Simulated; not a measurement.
# Charge state −2 of S_i (8-fold void) in Li9S3N (Pm-3m), part 2 of 2

Aim: the structure, spin and electronic states of S_i (8-fold void) in Li9S3N (Pm-3m) with charge −2. The model is a cell of 104 host atoms with 1 S put in.

Plane-wave PAW DFT, PBEsol; relaxation and single points of a defect supercell at fixed charge in a uniform background.

So far: Set-up; Relaxation, PBEsol.

### 3. Levels and charges at this geometry

Level of this step: plane-wave PAW DFT, PBEsol; single point of a charged defect supercell on the structure relaxed with PBEsol.

Defect states can disperse in a cell of this size, so the energy is taken again at a 2×2×2 shifted mesh, on the relaxed structure. This run also reports how far each state near the gap is spread.

The sampling is now a 2×2×2 shifted mesh.

Input file qm2.point/input.yaml:

```yaml
crystal:
  checkpoint: "../qm2.relax.run"
  host: checkpoint
total_charge: -2
basis:
  ecutwfc: 420
  xc_grid: 2
hamiltonian:
  xc: pbesol
kpoints:
  mp_grid: { grid: [2, 2, 2], shift: [0.5, 0.5, 0.5] }
scf:
  occupations: { method: fermi_dirac, width: 0.01 }
  max_iter: 100
output:
  forces: true
  eigenvalues: true
  charged_corrections:
    epsilon: 4.54
    static_epsilon: 11.18
    defect_position: [0.0, 0.0, 0.25]
  eigenstates: { localisation: true }
  populations: true
  band_densities: [{ bands: [v1, v1] }, { bands: [c1, c1] }]
  write_density: true
  write_potential: true
  volumetric_format: npy
  elf: true
checkpoint:
  read: "../qm2.relax.run"
  write: "../qm2.point.run"
  compress: false
  write_wavefunctions: false
  write_every: 100000
```

Started as:

```
$ dft run input.yaml --threads 4 --pin off --max-ram 7536MiB --backend cpu --events-out ev --progress --plain --runs-dir out
```

Numbers of over 12 decimals in the logs are rounded to 6 here.

Output:

```text
[...]
crystal.checkpoint: the structure is that of <dir>, a `relax` run, at its step 14: its result, under pbesol at a charge of -2 e; 105 atoms read, 0 with a starting moment; crystal.structure_sha256 for this input is
[...]
Crystal: 105 atoms, lattice volume = 1298.402 Å³
Basis set: ecut = 420 eV, 25413 PW (Γ), exchange–correlation on 150×150×150 points (8 copies of the dense FFT grid, shifted against one another)
Bands: 309, of which v1, the nominal top of the filled ones, is band 204 counted from 1 (203 counted from 0)
Symmetry: 1 space group operations
[...]
k-points: 4 of 8 (time reversal used)
[...]
Stability of the state it starts from, as read at its close in the unpolarized treatment: not read negative (Ritz values of 1 − χ₀K, real part plus size of imaginary part, from 0.99 to 1.1, by its mixing steps under no symmetry)
[...]
iter 1 solved again at ethr=2.20e-7 eV; its pass at ethr=3.10e-3 eV (dr2=8.96e-4 eV) is discarded
[...]
SCF iter   6: F=-39864.553110 eV  HF=-39864.553110 eV  |F-HF|=1.24e-10  |Δ(HF+E_count)|=   4.74e-9  Δρ=1.56e-7  dr2=4.82e-10  ethr=1.45e-12  ⟨swp⟩=9.8  Hψ=7084  notcnv=0
SCF 1 converged in 6 iterations: F = -39864.553110 eV  dr2 = 4.82e-10
[...]
SCF converged after 6 iterations
Free energy (F): -39864.553110 eV
[...]
Internal energy: -39864.553110 eV  (E = F + TS)
E sigma→0 (E₀):  -39864.553110 eV
Fermi energy:    5.675606 eV
[...]
--- Forces (eV/Å), atoms counted from 1 ---
  atom   1  Li    -0.00642262    -0.00415665     0.00198109
  atom   2  Li    -0.00182808    -0.00845320     0.00642166
  [... 6 atoms left out ...]
  atom   9  Li     0.00311594    -0.00857572     0.00069755
  [... 3 atoms left out ...]
  atom  13  N      0.00971018    -0.00245132    -0.00992432
  [... 16 atoms left out ...]
  atom  30  Li    -0.01119662     0.01021027     0.00153624
  [... 3 atoms left out ...]
  atom  34  Li    -0.00967510    -0.00344129    -0.00109764
  [... 18 atoms left out ...]
  atom  53  Li     0.00425423    -0.00231702     0.00171541
  [... 3 atoms left out ...]
  atom  57  Li     0.01155588    -0.00174640     0.00940110
  [... 23 atoms left out ...]
  atom  81  Li    -0.00418873     0.00519480     0.00219842
  [... 2 atoms left out ...]
  atom  84  Li    -0.00324910     0.01074898     0.00909124
  [... 20 atoms left out ...]
  atom 105  S     -0.00426631     0.00808962     0.00055922
  max |Σ_I F_I| component: 5.02e-6 eV/Å
--- Charged-cell corrections in eV (Makov–Payne, q = -2.000 e, ε = 4.540 of the electrons, 11.180 with the ions) ---
[...]
E_corr1          = +1.649786  (monopole, q²α_M/2εL)
  F Makov-Payne    = n/a  (the rows are of the electrons' constant alone; dft place-levels tells what screens the charge)
[...]
--- Band table (eV) ---
[...]
[... further k-points left out ...]
--- Löwdin populations: 105 sites ---
  site symbol       q [e]
     0     Li      2.3649
     1     Li      2.3581
  [... 6 atoms left out ...]
     8     Li      2.3581
  [... 3 atoms left out ...]
    12      N      6.6930
  [... 16 atoms left out ...]
    29     Li      2.3580
  [... 3 atoms left out ...]
    33     Li      2.3577
  [... 18 atoms left out ...]
    52     Li      2.3584
  [... 3 atoms left out ...]
    56     Li      2.3584
  [... 23 atoms left out ...]
    80     Li      2.3584
  [... 2 atoms left out ...]
    83     Li      2.3585
  [... 20 atoms left out ...]
   104      S      7.1996
  spilling = 0.016467 (of n_electrons = 408.000000)
--- Band densities, each state counted as filled ---
  window                                       electrons  max residual (eV)  cut levels
  bands: [v1, v1]                               2.000000             2.9e-9           0
  bands: [c1, c1]                               2.000000             5.6e-6           0
```

Wall time 2.4 min (4 threads of Arm Neoverse V2, shared host); peak memory 5.4 GiB.

In the SCF lines HF is the Harris–Foulkes energy and dr2 the Hartree energy of the density residual, in eV; the loop may stop once dr2 is under the threshold and the program's other checks hold. Hψ counts applications of the Hamiltonian.

Under PBEsol at a 2×2×2 shifted mesh the largest force component on this structure is 0.01 eV/Å.

From eigenstates.tsv, first k-point; energies on the run's zero. The participation number counts the atoms that a state is spread over, of 105; bands count from 0.

```csv
spin,band,energy (eV),occupation,participation,largest share on,share
both,198,3.700,2.00,23.8,N26,0.10
both,199,3.735,2.00,24.5,N26,0.11
both,200,3.835,2.00,8.1,N13,0.24
both,201,4.311,2.00,7.4,S105,0.33
both,202,4.362,2.00,7.4,S105,0.33
both,203,4.750,2.00,6.5,N26,0.25
both,204,6.601,0.00,90.5,Li9,0.02
both,205,6.866,0.00,96.6,Li44,0.02
both,206,7.147,0.00,59.0,Li85,0.04
both,207,7.421,0.00,75.3,Li30,0.03
both,208,7.530,0.00,95.1,Li67,0.02
```

Under PBEsol at the first k-point of a 2×2×2 shifted mesh, the highest filled state is spread over 6 of 105 atoms, and the lowest empty one, 1.85 eV above it, is spread over 91 of 105 atoms.

Valence electrons by atom (Löwdin), nearest atoms first, with the excess over far atoms of the same element, which can also hold differences between inequivalent host sites (the log counts sites from 0):

```csv
atom,distance from the centre (Å),electrons,excess
S105,0.04,7.200,0.097
Li30,2.34,2.358,-0.009
Li34,2.35,2.358,-0.010
Li2,2.37,2.358,-0.009
Li84,2.37,2.359,-0.009
Li81,2.37,2.358,-0.009
Li9,2.38,2.358,-0.009
Li57,2.39,2.358,-0.009
```

Smooth density of the highest filled band in the ac plane at fractional y = 0.000, through the centre, with atoms of S and N and Li within 0.45 Å of it.

Ten steps, logarithmic in the rise over the least value, from '_' (0.00 × 1e-1 Å⁻³) to '@' (6.32 × 1e-1 Å⁻³), each cell a mean:
```
@@++..________________________..__________________________--##
@@##==..________________________________________________::++%%
##**==::______________________________________________..--++**
====--::______________________________________________..::--==
::::::..________________________________________________..::::
......______..____....____________________..____..________....
::....____________....____________________..____..______....::
----::..______________________________________________..::----
++++--::______________________________________________..--==++
%%**==::______________________________________________..--++##
@@**--__________________________________________________..==%%
@@##--..________________________________________________::++%%
%%##==::..____________________..______________________..--++%%
==--::..________________________________________________..--==
....______________________________________________________....
++==--::..____________________________________________..::==++
##**==::______________________________________________..--++##
==--::__________________________________________________..----
**++--..______________________________________________..::==**
##**==::..____________________________________________..--++**
==--::..______________________________________________..::----
::..______________________________________________________....
**++--..______________________________________________..::==**
@@##==::______________________..______________________..--**@@
```
Columns run along a (10.9 Å), rows up along c (10.9 Å). Atoms in or near the plane, at fractional coordinates: S at (0.29, 0.25), N at (0.00, 0.97), S at (0.26, 0.75), N at (0.00, 0.53), Li at (0.14, 0.41), Li at (0.85, 0.41), Li at (0.85, 0.09), S at (0.71, 0.25), N at (0.50, 0.99), S at (0.74, 0.75), N at (0.50, 0.51), S at (0.00, 0.25).

Smooth density of the lowest empty band in the ac plane at fractional y = 0.000, through the centre, with atoms of S and N and Li within 0.45 Å of it.

Values in units of 1e-3 Å⁻³, 13 rows by 16 columns, each cell a mean:
```
1.4 1.4 3.9 6.4 6.8 5.2 2.2 1.1 1.0 1.6 4.4 6.7 6.8 4.8 1.8 1.5
0.0 0.5 1.9 2.8 3.1 2.5 1.0 0.1 0.0 0.6 2.2 3.1 3.0 2.2 0.9 0.1
0.0 0.0 0.3 1.5 1.3 0.7 0.1 0.0 0.0 0.0 0.4 1.3 1.5 0.6 0.1 0.0
0.0 0.0 0.4 2.1 1.6 1.0 0.1 0.0 0.0 0.0 0.6 1.7 2.0 0.9 0.0 0.0
0.0 0.3 1.2 1.8 2.1 1.6 0.6 0.0 0.0 0.4 1.4 2.0 2.0 1.4 0.6 0.1
0.8 1.2 3.5 5.6 6.1 4.8 2.0 0.5 0.4 1.3 4.1 6.0 6.0 4.3 1.6 1.0
0.9 1.2 4.0 7.2 7.5 5.4 2.4 1.8 1.8 1.8 4.6 7.3 7.7 5.1 1.6 1.0
0.0 0.3 1.9 4.6 5.3 4.1 1.6 0.2 0.1 1.0 3.5 5.1 5.0 2.7 0.5 0.1
0.0 0.1 0.2 0.7 1.4 1.1 0.3 0.0 0.0 0.2 0.9 1.5 0.9 0.3 0.1 0.1
0.2 0.3 0.2 1.6 1.9 2.0 0.6 0.1 0.1 0.3 1.7 1.7 2.2 0.3 0.2 0.3
0.1 0.1 0.1 0.6 1.2 1.0 0.2 0.0 0.0 0.1 0.8 1.3 0.8 0.2 0.1 0.1
0.0 0.2 1.4 3.5 4.1 3.2 1.2 0.1 0.0 0.7 2.7 4.0 3.8 1.9 0.3 0.0
0.4 1.0 3.9 7.1 7.4 5.3 2.3 1.4 1.3 1.7 4.5 7.1 7.6 5.0 1.4 0.5
```
Columns run along a (10.9 Å), rows up along c (10.9 Å). Atoms in or near the plane, at fractional coordinates: S at (0.29, 0.25), N at (0.00, 0.97), S at (0.26, 0.75), N at (0.00, 0.53), Li at (0.14, 0.41), Li at (0.85, 0.41), Li at (0.85, 0.09), S at (0.71, 0.25), N at (0.50, 0.99), S at (0.74, 0.75), N at (0.50, 0.51), S at (0.00, 0.25).

ELF in the ac plane at fractional y = 0.000, through the centre, with atoms of S and N and Li within 0.45 Å of it. It is the smooth field of the valence electrons, not physical close to the nuclei.

Ten even steps from '0' (0.02) to '9' (0.86), each cell a mean:
```
1798520000257984698631000137894
7986311111125899997311111125898
9863124565311478863114565311589
7631268999841134421268999841146
2212699889984101102699889984112
0013898217996100003799305996200
1013799538985100003799537995101
5311489999973112211489999972124
8741147888621256641147888621368
9984112333113689874212333113689
4897410000136998898520000136896
3898510000258972498741000036896
9973000000147997798631000001589
5420430011113689985211110152134
2210530366421246531135651152022
8862004899974111113689997201478
8996138998998410026998899514898
0697248930699610048982069614982
3897238953799510038995389614995
9985127999997310015899999412799
6530102788752123311368884000256
2200530144211478753113430162012
7741100000125899997411000020267
7996200000257983598631000014798
```
Columns run along a (10.9 Å), rows up along c (10.9 Å). Atoms in or near the plane, at fractional coordinates: S at (0.29, 0.25), N at (0.00, 0.97), S at (0.26, 0.75), N at (0.00, 0.53), Li at (0.14, 0.41), Li at (0.85, 0.41), Li at (0.85, 0.09), S at (0.71, 0.25), N at (0.50, 0.99), S at (0.74, 0.75), N at (0.50, 0.51), S at (0.00, 0.25).

From the caveats of place-levels on the PBEsol run of this state at a 2×2×2 shifted mesh, each cut to its opening words:

- charge −2: it parts from the run at its places by a charge that spreads by about 2.9 Å along one vector (1.9 Å or more is wide), by its potential at epsilon 4.54, taken [...]
- charge −2: its alignment with the host at atomic sites is doubtful: the mean over the far sites moves by +0.0719 eV from their farther parts to their nearer, more than [...]
- charge −2: its displacements don't fall off away from the defect: farther atoms stand 0.071 Å off the host's places

### 4. What came out

```json
{
  "charge": "−2",
  "total moment": "none, the run has no spin polarisation",
  "energy gained in the first finished relaxation of this state as set up": "3.55 eV, from the start as set up",
  "largest displacement from the places given at the start": "0.89 Å",
  "neighbours of S105": "Li 2.36, Li 2.36, Li 2.36, Li 2.37, Li 2.37, Li 2.37, Li 2.37, Li 2.38 Å",
  "highest filled state at the first k-point": "spread over 6 of 105 atoms",
  "lowest empty state at the first k-point": "1.85 eV above it, spread over 91 of 105 atoms"
}
```

What this shows: At charge −2 the cell relaxes by 3.55 eV from its start (a figure that depends in part on that start) in its first finished relaxation; after the last one (PBEsol) atoms stand up to 0.89 Å from the places given at the start; at the first k-point the highest filled state is spread over 6 of 105 atoms and the lowest empty one lies 1.85 eV above it. place-levels (PBEsol) holds charge −2 at 0 μB, and puts (−1/−2) at 1.38 eV (no change of the lowest state) above the valence top, with a gap of 2.37 eV. The energy fell by 3.546 eV from the randomly displaced start; against the sites as typed, Li9 ends farthest off, by 0.89 Å, once the mean shift is taken out. Against a neutral run at the same places, place-levels reads the difference in charge as wide (2.92 Å where it is widest against the cell, wide from 1.89 Å); the carrier so read can be that of either run. What this leaves open: PBEsol makes the gap too small and tends to spread out bound carriers.

[Logs are printed without paths, hosts, clocks, repeated set-up lines and the standing remarks that a program may print on its own settings, such as how far it seeks lower states.]

[Hosts, paths, dates, database ids (printed as entryN), source tags and the programs' standing remarks are cut or masked in the printed files.]

[A defect's name tells the site on which it was built; relaxed atoms can leave that site.]

[For some hosts the program warned that the k-mesh of the response run may be too coarse for force constants and the static dielectric constant; such warnings are not shown here.]
